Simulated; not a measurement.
# Simulated XPS, UPS and emission spectra of CuI

Aim: the valence spectrum of CuI from He I to hard X-rays, and which orbitals make each feature.

Method: DFT, PBEsol, plane-wave PAW, default files, scalar-relativistic, in the first sound run; inputs show where later runs differ.

## 1. Starting point

It takes space group Pc (No. 7, monoclinic). The conventional cell has a = 4.254 Å, b = 8.512 Å, c = 7.365 Å, α = 90.00°, β = 125.23°, γ = 90.00°. Nearest to I lie 4 Cu at 2.60 to 2.61 Å. I has 4 Cu at 2.60 to 2.61 Å nearest. Nearest to Cu lie 4 I at 2.60 to 2.61 Å. Cu has 4 I at 2.60 to 2.61 Å nearest. Farther neighbours and most contacts between anions are not listed.

## 2. The base run

First the ground state, then the DOS by atom and shell, which the cross sections turn into spectra. The DOS is taken on a denser mesh than the density.

The input, input.yaml:

```yaml
crystal:
  lattice:
    - [4.2537394295, 0.0, 0.0]
    - [0.0, 8.51185989, 0.0]
    - [-4.2492013865, 0.0, 6.0158311103]
  atoms:
    - { symbol: I, position: [0.98761681, 0.87473816, 0.51927583] }
    - { symbol: I, position: [0.98761681, 0.12526184, 0.01927583] }
    - { symbol: I, position: [0.97567191, 0.37517429, 0.51707121] }
    - { symbol: I, position: [0.97567191, 0.62482571, 0.01707121] }
    - { symbol: Cu, position: [0.73916597, 0.87608225, 0.76957505] }
    - { symbol: Cu, position: [0.73916597, 0.12391775, 0.26957505] }
    - { symbol: Cu, position: [0.7246473, 0.37359918, 0.76697891] }
    - { symbol: Cu, position: [0.7246473, 0.62640082, 0.26697891] }
kpoints:
  mp_grid: { grid: [8, 4, 4] }
  band_path:
    path:
      - [0.0, 0.0, 0.0]
      - [0.0, 0.5, 0.0]
      - [0.0, 0.5, 0.5]
      - [0.0, 0.0, 0.5]
      - [0.0, 0.0, 0.0]
      - [-0.5, 0.0, 0.5]
      - [-0.5, 0.5, 0.5]
      - [0.0, 0.5, 0.0]
      - [-0.5, 0.5, 0.0]
      - [-0.5, 0.0, 0.0]
    npoints: 10
scf:
  occupations: { method: fermi_dirac, width: 0.02 }
  n_extra_bands: 20
hamiltonian:
  xc: pbesol
  pseudopotentials: { kind: paw }
output:
  forces: true
  stress: true
  dos:
    projected: true
    de: 0.05
    e_range: [-30, 12]
    nscf_kmesh: { grid: [12, 6, 8] }
  fatbands: true
```

The run is started by

```sh
> dft run input.yaml --threads 4 --pin off --max-ram 8192MiB --backend cpu --events-out ev --progress --plain --runs-dir out
```

The runs that follow: with spin–orbit coupling; with a Hubbard U; with LDA; with r²SCAN; another Hubbard U: Cu 2.4 eV; other settings. Settings of the main run: cutoff 420 eV, 8×4×4 k-mesh, Fermi-Dirac occupations, smearing width 0.02 eV, photon energies (21.2, 40.8, 1486.7, 9251.7) eV, gaussian fwhm 0.1 eV, lorentzian fwhm at zero 0.1 eV, sample temperature 300 K, light linear, analyser angle 54.7 deg from the beam (unpolarised) or the polarisation (linear), emission gaussian fwhm 0.3 eV, DOS k mesh 12×6×8, DOS method tetrahedron, paw.

Q: Predict the results at each level.

CuI is an insulator or semiconductor at the base level (gap 1.06 eV), and its valence spectrum changes with photon energy as the shells' cross sections do. At 21.2 eV the valence spectrum has its highest listed peaks within 10.8 eV at 1.4 eV (Cu 3d), 2.0 eV (Cu 3d), 3.8 eV (I 5p) and 5.4 eV (I 5p). At 1486.7 eV the valence spectrum has its highest listed peaks within 13 eV at 2.0 eV (Cu 3d) and 3.8 eV (I 5p).

| Item | Value |
| --- | --- |
| least gap on the mesh and the path | 1.06 eV |
| strongest listed peak within 13 eV of the zero, at 1486.7 eV | 2.0 eV binding, mostly Cu 3d |
| strongest listed peak within 13 eV of the zero, at 21.2 eV | 3.8 eV binding, mostly I 5p |
| Cu 3d centre of the filled part | -1.98 eV (9.9 states an atom) |
| PBEsol (2.7 min on 4 threads) | gap 1.06 eV, highest Al Kα peak within 13 eV at 2.0 eV (Cu 3d) |
| r²SCAN (4.7 min on 4 threads) | gap 1.68 eV, highest Al Kα peak within 13 eV at 1.9 eV (Cu 3d) |
| another hubbard u (3.6 min on 4 threads) | gap 1.52 eV, highest Al Kα peak within 13 eV at 2.5 eV (Cu 3d) |
| other settings #2 (2.7 min on 4 threads) | gap 1.89 eV, highest Al Kα peak within 13 eV at 3.3 eV (Cu 3d) |

The shell named is the one with most of the intensity, cross sections included, not always the one with most states there. In the main run, from 1486.7 eV towards hard X-rays the I 5s share grows by 29 points, as its cross section falls more slowly with photon energy than those of the shells it gains on. With Hubbard U added, the gap on the path moves from 1.06 to 2.00 eV. With LDA, the gap on the path moves from 1.06 to 1.00 eV. With r²SCAN, the gap on the path moves from 1.06 to 1.68 eV. With U changed, the gap on the path moves from 1.06 to 1.52 eV. At 21.2 eV the area is led by I 5p (56 %), at 9251.7 eV by I 5p (51 %). Kohn–Sham levels aren't quasiparticle energies, so peak positions are approximate. Each run has its own recipe for the spectra (widths, photon energies, in some runs the light), so peak heights and places can differ between runs for that reason too. The structure comes from a computed Materials Project entry, not from a measurement. Semilocal Kohn–Sham gaps are too small as a rule. Spin–orbit coupling is left out, which matters for the heavy atoms here.

Measured cost of this study's runs, whether or not they are used above (CuI, 8 atoms), all on 4 threads of Intel Xeon Platinum 8259CL at 2.50GHz (Skylake/Cascade Lake), shared host:

| run | level | k-mesh | cutoff | dense mesh | runs | wall time |
| --- | --- | --- | --- | --- | --- | --- |
| SCF, bands and DOS | PBEsol | 8×4×4 | 420 eV | 12×6×8 | 1 | 2.7 min |
| SCF, bands and DOS (stopped at its time limit) | PBEsol, spin-orbit | 8×4×4 | 420 eV | – | 1 | 17 min |
| SCF, bands and DOS | PBEsol+U | 8×4×4 | 420 eV | 12×6×8 | 2 | 3.1 to 3.6 min each |
| SCF, bands and DOS | LDA | 8×4×4 | 420 eV | 12×6×8 | 1 | 2.8 min |
| SCF, bands and DOS | r2SCAN | 8×4×4 | 500 eV | 12×6×8 | 1 | 4.7 min |
| SCF and DOS (altered settings) | PBEsol | 6×3×3 | 420 eV | 12×6×8 | 1 | 2.3 min |
| SCF and DOS (altered settings) | PBEsol+U | 8×4×4 | 420 eV | 12×6×8 | 1 | 2.7 min |

[Logs are printed without paths, hosts, clocks, repeated set-up lines and the standing remarks that a program may print on its own settings, such as how far it seeks lower states.]

[Hosts, paths, dates, database ids (printed as entryN), source tags and the programs' standing remarks are cut or masked in the printed files.]

[Maps of the electrostatic potential energy from the program leave out the sawtooth potential of an applied field or a dipole correction, so their vacuum need not be flat; work functions include it.]

[Peak lists hold at most the 14 tallest peaks of each spectrum; further lines can be left out.]
